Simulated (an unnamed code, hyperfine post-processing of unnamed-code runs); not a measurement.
## 13C NMR of paramagnetic MnCO3

How far does Mn shift the 13C and 17O resonances of MnCO3 at 320 K?

Method: DFT, PBEsol+U, plane-wave PAW, default files (PAW set soft_2), collinear spin, scalar-relativistic, in the unnamed code.

## 1. The structure

Symmetry: R-3c, No. 167, trigonal system. The conventional cell has a = 4.778 Å, b = 4.778 Å, c = 15.508 Å, α = 90.00°, β = 90.00°, γ = 120.00°. Mn has 6 O at 2.19 Å nearest. O has 1 C at 1.29 Å and 2 Mn at 2.19 Å nearest. Nearest to C lie 3 O at 1.29 Å. Farther neighbours and most contacts between anions are not listed. That group holds within 0.01 Å; judged at 0.001 Å it is R3c (No. 161).

Coordinates:

```cif
data_structure
_symmetry_space_group_name_H-M 'P 1'
_symmetry_Int_Tables_number 1
_cell_length_a 5.8591
_cell_length_b 5.8591
_cell_length_c 5.8591
_cell_angle_alpha 48.124
_cell_angle_beta 48.124
_cell_angle_gamma 48.124
_cell_volume 102.19
loop_
_atom_site_label
_atom_site_type_symbol
_atom_site_fract_x
_atom_site_fract_y
_atom_site_fract_z
_atom_site_occupancy
Mn1 Mn 0.49001 0.49001 0.49001 1
Mn2 Mn 0.99001 0.99001 0.99001 1
O3 O 0.74063 0.47032 0.00973 1
O4 O 0.00973 0.74063 0.47032 1
O5 O 0.47032 0.00973 0.74063 1
O6 O 0.50973 0.97032 0.24063 1
O7 O 0.97032 0.24063 0.50973 1
O8 O 0.24063 0.50973 0.97032 1
C9 C 0.24021 0.24021 0.24021 1
C10 C 0.74021 0.74021 0.74021 1
```

The cell is a computed entry of the Materials Project; it need not be the form that is stable at ambient conditions. The atoms were relaxed beforehand at this level of theory at fixed cell, with all moments parallel.

## 2. The ferromagnetic state

With all Mn moments parallel, the spin density at each nucleus is that of the fully magnetised paramagnet. A Hubbard U holds the open shell closer to the ion than the plain functional does, which changes how much spin reaches the ligands.

input.yaml reads:

```yaml
crystal:
  lattice:
    - [2.388897808, 1.3792307925, 5.1691778627]
    - [-2.388897808, 1.3792307925, 5.1691778627]
    - [0.0, -2.758461585, 5.1691778627]
  atoms:
    - { symbol: Mn, position: [0.490009914, 0.490009914, 0.490009914], spin: 5.0 }
    - { symbol: Mn, position: [0.990009914, 0.990009914, 0.990009914], spin: 5.0 }
    - { symbol: O, position: [0.7406254773, 0.4703150471, 0.0097265668] }
    - { symbol: O, position: [0.0097265668, 0.7406254773, 0.4703150471] }
    - { symbol: O, position: [0.4703150471, 0.0097265668, 0.7406254773] }
    - { symbol: O, position: [0.5097265668, 0.9703150471, 0.2406254773] }
    - { symbol: O, position: [0.9703150471, 0.2406254773, 0.5097265668] }
    - { symbol: O, position: [0.2406254773, 0.5097265668, 0.9703150471] }
    - { symbol: C, position: [0.2402087049, 0.2402087049, 0.2402087049] }
    - { symbol: C, position: [0.7402087049, 0.7402087049, 0.7402087049] }
magnetization:
  spin_polarized: true
kpoints:
  mp_grid: { grid: [6, 6, 6] }
scf:
  lower_state_search: "off"
  occupations: { method: fermi_dirac, width: 0.02 }
hamiltonian:
  xc: pbesol
  hubbard: [{ species: Mn, l: d, u_eff: 3.9 }]
output:
  efg:
    contact_densities: true
    quadrupole_moments_barn: { Mn: 0.33, O: -0.02558 }
  forces: false
  write_density: true
  write_potential: true
  elf: true
  volumetric_format: npy
```

Run with:

```sh
> dft run input.yaml --threads 4 --pin off --max-ram 8192MiB --backend cpu --events-out ev --progress --plain --runs-dir out
```

Numbers of over 12 decimals in the logs are rounded to 6 here.

Output:

```text
[a pick of lines, long numbers rounded; other set-up, energy and force rows are left out]
Functional definition: PBEsol
Crystal: 10 atoms, lattice volume = 102.190 Å³
Basis set: ecut = 420 eV, 1973 PW (Γ)
Symmetry: 6 space group operations
Magnetic group: BNS 161.69 (UNI 1299), of the structure as read, at distance tolerance 4.7e-5 Å
k-points: 32 of 216 (time reversal used)
Functional: x = pbesol(κ = 0.804, μ = 0.123457), c = pbesol(β = 0.046)
SCF iter   1: F=—  HF=-11606.732919 eV  |F-HF|=—  |Δ(HF+E_count)|=         —  Δρ=2.26e-1 (↑1.04e-1 ↓2.26e-1)  dr2=1.23e2  dr2_m=4.12e0  M=7.384 μB ∫|m|=7.397 μB  β_m=0.30  ethr=3.10e-3  ⟨swp⟩=6.3  Hψ=12607  notcnv=0  defer=5
preconditioner: auto → Kerker (q_TF=auto, 2.585 Å⁻¹)  [metal: Δε(μ)=0.001 eV  Ē_g=14.268 eV  σ=0.020 eV  W_gap=0.01  n_scr=28 (ndim 8)  ℏωp=28.0 eV  f_vac=0.000  D(μ)=13.31/eV (n_scr^D=198)]
SCF iter   2: F=—  HF=-11596.068334 eV  |F-HF|=—  |Δ(HF+E_count)|=    1.07e1  Δρ=4.94e-2 (↑4.94e-2 ↓4.29e-2)  dr2=8.02e0  dr2_m=1.15e-1  M=10.000 μB ∫|m|=10.000 μB  β_m=0.30  ethr=3.10e-3  ⟨swp⟩=3.6  Hψ=8089  notcnv=0  defer=401
preconditioner: auto → Resta (q_TF=auto, 2.585 Å⁻¹)  ε∞=4.4  [insulator: Δε(μ)=3.021 eV  Ē_g=15.169 eV  σ=0.020 eV  W_gap=1.00  n_scr=28 (ndim 8)  ℏωp=28.0 eV  f_vac=0.000  D(μ)=0.00/eV (n_scr^D=0)  ε∞_Penn≈4.4]
SCF iter   3: F=—  HF=-11594.501698 eV  |F-HF|=—  |Δ(HF+E_count)|=    1.57e0  Δρ=2.98e-2 (↑2.98e-2 ↓2.43e-2)  dr2=2.89e0  dr2_m=6.12e-2  M=10.000 μB ∫|m|=10.000 μB  β_m=0.30  ethr=3.10e-3  ⟨swp⟩=2.2  Hψ=5932  notcnv=0  defer=382
SCF iter   4: F=—  HF=-11594.099919 eV  |F-HF|=—  |Δ(HF+E_count)|=   4.02e-1  Δρ=2.08e-2 (↑2.08e-2 ↓1.77e-2)  dr2=1.37e0  dr2_m=2.66e-2  M=10.000 μB ∫|m|=10.000 μB  β_m=0.61  ethr=3.10e-3  ⟨swp⟩=2.1  Hψ=4385  notcnv=0  defer=364
SCF iter   5: F=—  HF=-11593.895524 eV  |F-HF|=—  |Δ(HF+E_count)|=   2.04e-1  Δρ=5.37e-3 (↑5.29e-3 ↓5.37e-3)  dr2=1.10e-1  dr2_m=1.10e-3  M=10.000 μB ∫|m|=10.001 μB  β_m=0.65  ethr=1.85e-3  ⟨swp⟩=3.0  Hψ=5199  notcnv=0  defer=364
SCF iter   6: F=—  HF=-11593.903102 eV  |F-HF|=—  |Δ(HF+E_count)|=   7.58e-3  Δρ=2.43e-3 (↑2.43e-3 ↓1.62e-3)  dr2=9.53e-3  dr2_m=4.70e-4  M=10.000 μB ∫|m|=10.002 μB  β_m=0.81  ethr=1.49e-4  ⟨swp⟩=2.2  Hψ=5999  notcnv=0  defer=365
SCF iter   7: F=—  HF=-11593.907131 eV  |F-HF|=—  |Δ(HF+E_count)|=   4.03e-3  Δρ=6.14e-4 (↑6.03e-4 ↓6.14e-4)  dr2=1.27e-3  dr2_m=2.47e-5  M=10.000 μB ∫|m|=10.002 μB  β_m=0.77  ethr=1.29e-5  ⟨swp⟩=2.3  Hψ=5161  notcnv=0  defer=365
SCF iter   8: F=—  HF=-11593.907323 eV  |F-HF|=—  |Δ(HF+E_count)|=   1.92e-4  Δρ=4.10e-4 (↑4.10e-4 ↓1.91e-4)  dr2=2.19e-4  dr2_m=2.78e-5  M=10.000 μB ∫|m|=10.002 μB  β_m=0.88  ethr=1.71e-6  ⟨swp⟩=2.0  Hψ=5857  notcnv=0  defer=365
SCF iter   9: F=—  HF=-11593.907455 eV  |F-HF|=—  |Δ(HF+E_count)|=   1.32e-4  Δρ=1.56e-4 (↑1.56e-4 ↓8.38e-5)  dr2=2.80e-5  dr2_m=4.21e-6  M=10.000 μB ∫|m|=10.002 μB  β_m=0.79  ethr=2.96e-7  ⟨swp⟩=2.0  Hψ=5609  notcnv=0  defer=365
SCF iter  10: F=—  HF=-11593.907462 eV  |F-HF|=—  |Δ(HF+E_count)|=   7.37e-6  Δρ=5.84e-5 (↑5.84e-5 ↓3.74e-5)  dr2=2.79e-6  dr2_m=9.63e-7  M=10.000 μB ∫|m|=10.002 μB  β_m=0.90  ethr=3.78e-8  ⟨swp⟩=2.0  Hψ=5265  notcnv=0  defer=365
iter 11 met the thresholds in force, and the SCF goes on: an eigenvalue changes by 0.77 meV, over its tolerance of 0.50 meV (output.eigenvalues, Limitations)
SCF iter  11: F=-11593.907463 eV  HF=-11593.907463 eV  |F-HF|=3.63e-8  |Δ(HF+E_count)|=   8.52e-7  Δρ=6.96e-6 (↑6.96e-6 ↓4.26e-6)  dr2=8.65e-8  dr2_m=5.18e-9  M=10.000 μB ∫|m|=10.002 μB  β_m=0.95  ethr=1.35e-10  ⟨swp⟩=12.5  Hψ=17749  notcnv=0
SCF iter  12: F=-11593.907463 eV  HF=-11593.907463 eV  |F-HF|=4.70e-9  |Δ(HF+E_count)|=   6.51e-8  Δρ=1.11e-6 (↑1.11e-6 ↓9.90e-7)  dr2=3.65e-9  dr2_m=9.96e-11  M=10.000 μB ∫|m|=10.002 μB  ethr=1.17e-10  ⟨swp⟩=1.5  Hψ=9203  notcnv=0
SCF 1 converged in 12 iterations: F = -11593.907463 eV  dr2 = 3.65e-9
SCF converged after 12 iterations
an eigenvalue changed by more than its tolerance at an iteration that met the thresholds in force, so the SCF went on 1 time: the last check found none over its tolerance
Magnetization: 10.0000 μB (42.0000 up, 32.0000 down)
Absolute magnetization: 10.0022 μB (∫|ρ↑−ρ↓|, with the PAW one-centre terms)
Per-site moments (μB) at R_I (Å): [(4.265103, 0.901769), (4.265103, 0.901769), (0.027330, 0.531548), (0.027330, 0.531548), (0.027330, 0.531548), (0.027330, 0.531548), (0.027330, 0.531548), (0.027330, 0.531548), (0.015431, 0.531548), (0.015431, 0.531548)]
Free energy (F): -11593.907463 eV
Fermi energy:    9.312781 eV
--- PAW observables at the nuclei: V_zz in 10²¹ V/m², potentials from the cell's mean, atoms counted from 1 ---
  atom   1  Mn V_zz =    -1.174923   η = 0.0000   by run symmetry: allowed   C_q = -9.3751 MHz
            electrostatic potential = -3027.227201 V   contact ρ = 87572.348286 e/Å³   contact ρ_s (e/Å³): all electrons -4.643251, valence +5.366025
  atom   2  Mn V_zz =    -1.174923   η = 0.0000   by run symmetry: allowed   C_q = -9.3751 MHz
            electrostatic potential = -3027.227201 V   contact ρ = 87572.348286 e/Å³   contact ρ_s (e/Å³): all electrons -4.643251, valence +5.366025
  atom   3  O  V_zz =   +11.474092   η = 0.9654   by run symmetry: allowed   C_q = -7.0970 MHz
            electrostatic potential = -621.255984 V   contact ρ = 2142.450238 e/Å³   contact ρ_s (e/Å³): all electrons +0.749078, valence +0.795336
  atom   4  O  V_zz =   +11.474092   η = 0.9654   by run symmetry: allowed   C_q = -7.0970 MHz
            electrostatic potential = -621.255984 V   contact ρ = 2142.450238 e/Å³   contact ρ_s (e/Å³): all electrons +0.749078, valence +0.795336
  atom   5  O  V_zz =   +11.474092   η = 0.9654   by run symmetry: allowed   C_q = -7.0970 MHz
            electrostatic potential = -621.255984 V   contact ρ = 2142.450238 e/Å³   contact ρ_s (e/Å³): all electrons +0.749078, valence +0.795336
  atom   6  O  V_zz =   +11.474092   η = 0.9654   by run symmetry: allowed   C_q = -7.0970 MHz
            electrostatic potential = -621.255984 V   contact ρ = 2142.450238 e/Å³   contact ρ_s (e/Å³): all electrons +0.749078, valence +0.795336
  atom   7  O  V_zz =   +11.474092   η = 0.9654   by run symmetry: allowed   C_q = -7.0970 MHz
            electrostatic potential = -621.255984 V   contact ρ = 2142.450238 e/Å³   contact ρ_s (e/Å³): all electrons +0.749078, valence +0.795336
  atom   8  O  V_zz =   +11.474092   η = 0.9654   by run symmetry: allowed   C_q = -7.0970 MHz
            electrostatic potential = -621.255984 V   contact ρ = 2142.450238 e/Å³   contact ρ_s (e/Å³): all electrons +0.749078, valence +0.795336
  atom   9  C  V_zz =    +2.369768   η = 0.0000   by run symmetry: allowed
            electrostatic potential = -410.418821 V   contact ρ = 859.989112 e/Å³   contact ρ_s (e/Å³): all electrons +0.147861, valence +0.180167
  atom  10  C  V_zz =    +2.369768   η = 0.0000   by run symmetry: allowed
            electrostatic potential = -410.418821 V   contact ρ = 859.989112 e/Å³   contact ρ_s (e/Å³): all electrons +0.147861, valence +0.180167
--- Band table (eV; the first three rows and the last of 64) ---
  k-point 0 ↑: bands = ["-72.6825", "-72.6821", "-41.5841", "-41.5841", "-41.5817", "-41.5817", "-41.5383", "-41.5332", "-15.6571", "-15.2259", "-12.3271", "-12.3271", "-12.1015", "-12.1015", "-2.2327", "-1.9217", "-0.8597", "-0.5763", "-0.5763", "-0.1811", "-0.1811", "1.5310", "2.0526", "2.0526", "3.2621", "3.2621", "3.5512", "4.1535", "4.1535", "4.1622", "4.2157", "4.2157", "5.0956", "5.0956", "5.3447", "5.3875", "5.5779", "5.5779", "5.8899", "5.8899", "7.3481", "7.3481", "11.1651", "11.6257", "11.8297", "15.6341", "17.3651", "17.6290", "17.6290", "18.1741", "18.1741", "18.5349"]
  k-point 1 ↑: bands = ["-72.6824", "-72.6821", "-41.5840", "-41.5840", "-41.5819", "-41.5818", "-41.5379", "-41.5335", "-15.6065", "-15.2438", "-12.3295", "-12.3201", "-12.1670", "-12.1316", "-2.0875", "-1.9224", "-0.7218", "-0.5118", "-0.4305", "-0.2438", "-0.1183", "1.1208", "2.1747", "2.3777", "3.1707", "3.4270", "3.6584", "3.8089", "3.9506", "4.0731", "4.1666", "4.2024", "4.8183", "4.9659", "5.2229", "5.4218", "5.4435", "5.5837", "5.9896", "6.1866", "7.2118", "7.3248", "11.5558", "11.8321", "11.9130", "15.9915", "16.6136", "16.9592", "17.6654", "17.9146", "18.0703", "18.6388"]
  k-point 2 ↑: bands = ["-72.6824", "-72.6822", "-41.5837", "-41.5836", "-41.5824", "-41.5823", "-41.5370", "-41.5345", "-15.4882", "-15.2915", "-12.3456", "-12.3052", "-12.2847", "-12.1997", "-1.8331", "-1.8327", "-0.6294", "-0.3400", "-0.1175", "-0.0975", "-0.0491", "0.7593", "2.4228", "2.4685", "3.0353", "3.1449", "3.5317", "3.6676", "3.7571", "3.8097", "4.1396", "4.1911", "4.5335", "4.8758", "4.9604", "4.9847", "5.3090", "5.7674", "6.4088", "6.5679", "7.0131", "7.2712", "11.9079", "12.0150", "12.8179", "15.3188", "16.2951", "16.6744", "16.9365", "17.6018", "18.0515", "18.2576"]
  k-point 31 ↓: bands = ["-67.6550", "-67.6550", "-36.6457", "-36.6457", "-36.6457", "-36.6457", "-36.5904", "-36.5904", "-15.3682", "-15.3682", "-12.1056", "-12.1056", "-12.1056", "-12.1056", "-2.0311", "-2.0311", "0.0689", "0.0689", "0.0689", "0.0689", "0.7032", "0.7032", "4.1139", "4.1139", "4.1139", "4.1139", "5.1510", "5.1510", "5.1532", "5.1532", "5.1532", "5.1532", "11.1500", "11.1500", "12.3834", "12.3834", "12.3834", "12.3834", "12.9179", "12.9179", "13.2129", "13.2129", "13.2129", "13.2129", "14.2691", "14.2691", "18.5388", "18.5388", "18.8686", "18.8686", "18.8686", "18.8686"]
Occupation matrices written to <dir>
```

The job ended after 15 s (4 threads of Arm Neoverse V2, shared host; peak memory 0.62 GiB).

The cell holds 10.00 μB on 2 Mn, so S = 2.50. The contact field is B = (2μ₀/3) μB ρ_s, 7.769 T for 1 e/Å³, and A_iso = γB/(2πS) sums over all ions. The valence part leaves out the polarisation of the shells that the files keep in the core (H has none; for Li and Na most or all inner electrons count as valence):

| site | atom | atoms in cell | links to Mn | field (T) | valence part (T) | A_iso (MHz) |
| --- | --- | --- | --- | --- | --- | --- |
| C | 9 | 2 | 6 Mn through links of 120° (6) | 1.15 | 1.40 | 4.92 |
| O | 3 | 6 | bonded to 2 Mn at 2.19 Å | 5.82 | 6.18 | -13.4 |

Spin density in the ac plane of the conventional cell at fractional y = 0.000, with atoms of Mn and O and C within 0.2 Å of it.

Values in e/Å³, 24 rows by 14 columns, each cell a mean:
```
3.7 1.6 0.3 0.1 0.0 0.0 0.0 0.0 0.0 0.0 0.0 0.1 0.8 2.8
0.2 0.1 0.0 0.0 0.0 0.0 0.0 0.0 0.0 0.0 0.0 0.0 0.1 0.2
0.0 0.0 0.0 0.0 0.0 0.0 0.0 0.0 0.0 0.0 0.0 0.0 0.0 0.0
0.0 0.0 0.0 0.0 0.0 0.0 0.0 0.0 0.0 0.0 0.0 0.0 0.0 0.0
0.0 0.0 0.0 0.0 0.0 0.0 0.0 0.0 0.0 0.0 0.0 0.0 0.0 0.0
0.0 0.0 0.0 0.0 0.0 0.0 0.0 0.0 0.0 0.0 0.0 0.0 0.0 0.0
0.0 0.0 0.0 0.0 0.0 0.0 0.0 0.0 0.0 0.0 0.0 0.0 0.0 0.0
0.0 0.0 0.0 0.0 0.0 0.0 0.0 0.0 0.0 0.0 0.0 0.0 0.0 0.0
0.0 0.0 0.0 0.0 0.0 0.0 0.0 0.0 0.0 0.0 0.0 0.0 0.0 0.0
0.0 0.0 0.0 0.0 0.0 0.0 0.0 0.0 0.0 0.0 0.0 0.0 0.0 0.0
0.4 0.2 0.1 0.0 0.0 0.0 0.0 0.0 0.0 0.0 0.0 0.0 0.1 0.4
5.7 2.3 0.5 0.1 0.0 0.0 0.0 0.0 0.0 0.0 0.0 0.2 1.1 4.3
3.7 1.6 0.3 0.1 0.0 0.0 0.0 0.0 0.0 0.0 0.0 0.2 0.8 2.8
0.2 0.1 0.0 0.0 0.0 0.1 0.0 0.0 0.0 0.0 0.0 0.0 0.1 0.2
0.0 0.0 0.0 0.0 0.0 0.0 0.0 0.0 0.0 0.0 0.0 0.0 0.0 0.0
0.0 0.0 0.0 0.0 0.0 0.0 0.0 0.0 0.0 0.0 0.0 0.0 0.0 0.0
0.0 0.0 0.0 0.0 0.0 0.0 0.0 0.0 0.0 0.0 0.0 0.0 0.0 0.0
0.0 0.0 0.0 0.0 0.0 0.0 0.0 0.0 0.0 0.0 0.0 0.0 0.0 0.0
0.0 0.0 0.0 0.0 0.0 0.0 0.0 0.0 0.0 0.0 0.0 0.0 0.0 0.0
0.0 0.0 0.0 0.0 0.0 0.0 0.0 0.0 0.0 0.0 0.0 0.0 0.0 0.0
0.0 0.0 0.0 0.0 0.0 0.0 0.0 0.0 0.0 0.0 0.0 0.0 0.0 0.0
0.0 0.0 0.0 0.0 0.0 0.0 0.0 0.0 0.0 0.0 0.0 0.0 0.0 0.0
0.4 0.2 0.1 0.0 0.0 0.0 0.0 0.0 0.0 0.0 0.0 0.1 0.2 0.4
5.7 2.3 0.4 0.1 0.0 0.0 0.0 0.0 0.0 0.0 0.0 0.2 1.1 4.3
```
Columns run along a (4.8 Å), rows up along c (15.5 Å), edges of the conventional cell, whose origin can differ from the input's. Atoms in or near the plane, at fractional coordinates: Mn at (0.00, 0.00), Mn at (0.00, 0.50), O at (0.73, 0.25), O at (0.27, 0.75), C at (0.00, 0.75), C at (0.00, 0.25).

## 3. Spin flips

Above the ordering point the moments are not free: their couplings set the Weiss constant, which scales every shift. Reversing one ion measures these couplings, and shows at once how much of each shift that ion sends.

Changes to input.yaml since step 2:

```diff
@@ -6,4 +6,4 @@
   atoms:
-    - { symbol: Mn, position: [0.490009914, 0.490009914, 0.490009914], spin: 5.0 }
-    - { symbol: Mn, position: [0.990009914, 0.990009914, 0.990009914], spin: 5.0 }
+    - { symbol: Mn, position: [0.490009914, 0.490009914, 0.490009914], spin: -4.3 }
+    - { symbol: Mn, position: [0.990009914, 0.990009914, 0.990009914], spin: 4.3 }
     - { symbol: O, position: [0.7406254773, 0.4703150471, 0.0097265668] }
@@ -31,5 +31 @@
   forces: false
-  write_density: true
-  write_potential: true
-  elf: true
-  volumetric_format: npy
```

Output:

```text
[a pick of lines, long numbers rounded; other set-up, energy and force rows are left out]
[...]
atom   1  Mn V_zz =    -1.185124   η = 0.0000   by run symmetry: allowed   C_q = -9.4565 MHz
[...]
atom   2  Mn V_zz =    -1.185112   η = 0.0000   by run symmetry: allowed   C_q = -9.4564 MHz
[...]
atom   3  O  V_zz =   +11.466189   η = 0.9682   by run symmetry: allowed   C_q = -7.0921 MHz
[...]
atom   4  O  V_zz =   +11.466189   η = 0.9682   by run symmetry: allowed   C_q = -7.0921 MHz
[...]
atom   5  O  V_zz =   +11.466189   η = 0.9682   by run symmetry: allowed   C_q = -7.0921 MHz
[...]
atom   6  O  V_zz =   +11.466095   η = 0.9683   by run symmetry: allowed   C_q = -7.0920 MHz
[...]
atom   7  O  V_zz =   +11.466095   η = 0.9683   by run symmetry: allowed   C_q = -7.0920 MHz
[...]
atom   8  O  V_zz =   +11.466095   η = 0.9683   by run symmetry: allowed   C_q = -7.0920 MHz
[...]
atom   9  C  V_zz =    +2.371604   η = 0.0000   by run symmetry: allowed
[...]
atom  10  C  V_zz =    +2.371702   η = 0.0000   by run symmetry: allowed
[...]
Occupation matrices written to <dir>
```

Wall time 15 s (4 threads); peak memory 0.69 GiB; 58 s of CPU time.

The parallel state has -11593.9075 eV at zero smearing. Each flip reverses one ion with all its periodic images. It gives an energy and, by half the change of the contact field, the share of that set of ions in each shift at 320 K (ppm; atoms of one site can get unlike shares):

| atom reversed | energy (eV) | change (meV) | C | O |
| --- | --- | --- | --- | --- |
| Mn1 | -11593.9343 | -26.8 | 2800 / 2820 | 14200 / 14300 |

In mean-field theory Θ = ΔE (S + 1) / (6 S k_B): Θ = -73 K. Couplings between an ion and its own images are missing, but in this cell they lie beyond the nearest magnetic neighbours. Θ = 0 is used for the shifts.

## 4. The ladder of functionals

Spin transfer to the ligands hangs on how far the functional delocalises the open shell, so other levels show how much the fields depend on it.

Contact fields (T) with all moments parallel; times on 4 threads of Arm Neoverse V2, shared host. PBE0 ran on a 4×4×4 mesh, against 6×6×6 for the first row.

| level | moment (μB) | time | C | O |
| --- | --- | --- | --- | --- |
| PBEsol +U Mn 3.9 eV | 10.00 | 15 s | 1.15 | 5.82 |
| PBEsol | 10.00 | 14 s | 1.39 | 7.34 |
| LDA +U Mn 5 eV | 10.00 | 12 s | 0.961 | 5.19 |
| PBE0 | 10.00 | 41 s | 1.15 | 6.81 |

## 5. From fields to shifts

The shift is δ = B · g μB (S + 1) / (3 k_B (T − Θ)) with g = 2; at 320 K and Θ = 0 K one tesla gives 4898 ppm. The anisotropy is a sum over point dipoles on the Mn ions, scaled alike; on atoms bound to Mn, spin in their own p shell adds an anisotropy that this leaves out.

| site | nucleus | δ_iso (ppm) | with the calculated Θ | reduced anisotropy (ppm) | asymmetry |
| --- | --- | --- | --- | --- | --- |
| C | 13C | 5630 | 4590 | -949 | 0.00 |
| O | 17O | 28500 | 23200 | 4400 | 0.45 |

The reduced anisotropy is δ_zz − δ_iso, with zz the principal value farthest from δ_iso. The Weiss constant adds its own doubt: exchange couplings from semilocal functionals with a U can miss even their sign, and a Θ lower by 100 K would lower every shift by 24 %.

13C MAS at 4.7 T (50.3 MHz), 40 kHz, 320 K; contact and dipolar shift alone, no orbital or quadrupolar part; lines under 1.5 % of the strongest are left out. Lines of the NMR spectrum (strongest = 100):

| position (ppm) | label | intensity |
| --- | --- | --- |
| 4037.1 | C -2 | 2.5 |
| 4831.9 | C -1 | 8.4 |
| 5626.6 | C centre | 100 |
| 6421.4 | C +1 | 12 |

## 6. Summary of results

```yaml
spin_of_mn: 2.50
weiss_constant_mean_field_rough_not_used: -73 K
13c_contact_shift_at_320_k_theta_0_k: 5630 ppm
17o_contact_shift_at_320_k_theta_0_k: 28500 ppm
```

At 320 K the Mn moments shift 13C on C by 5630 ppm and 17O on O by 28500 ppm, scaled with a pure Curie law. No measured Weiss constant is at hand, and the one from single flips is too rough to scale with, so the shifts are given for a pure Curie law; each 30 K of Θ would move them by about 9 %. The calculated Θ of -73 K would multiply them by 0.82. Over the levels shown that keep the moment, the field at C runs from 0.961 T (LDA +U Mn 5 eV) to 1.39 T (PBEsol). 2 further runs of this session (trial settings, or flips that did not finish) are not shown. All this holds only well above the ordering temperature and the strongest exchange, neither of which is computed. The orbital (chemical) shift and the pseudocontact shift from g anisotropy are not included. For anions bound to the magnetic ion the point-dipole anisotropy lacks the spin in their own p orbitals, and their lines are broad and relax fast. The dipole sum is for a spherical crystallite; bulk susceptibility, which broadens real lines, and quadrupolar couplings are left out.

[Logs are printed without paths, hosts, clocks, repeated set-up lines and the standing remarks that a program may print on its own settings, such as how far it seeks lower states.]

[Hosts, paths, dates, database ids (printed as entryN), source tags and the programs' standing remarks are cut or masked in the printed files.]
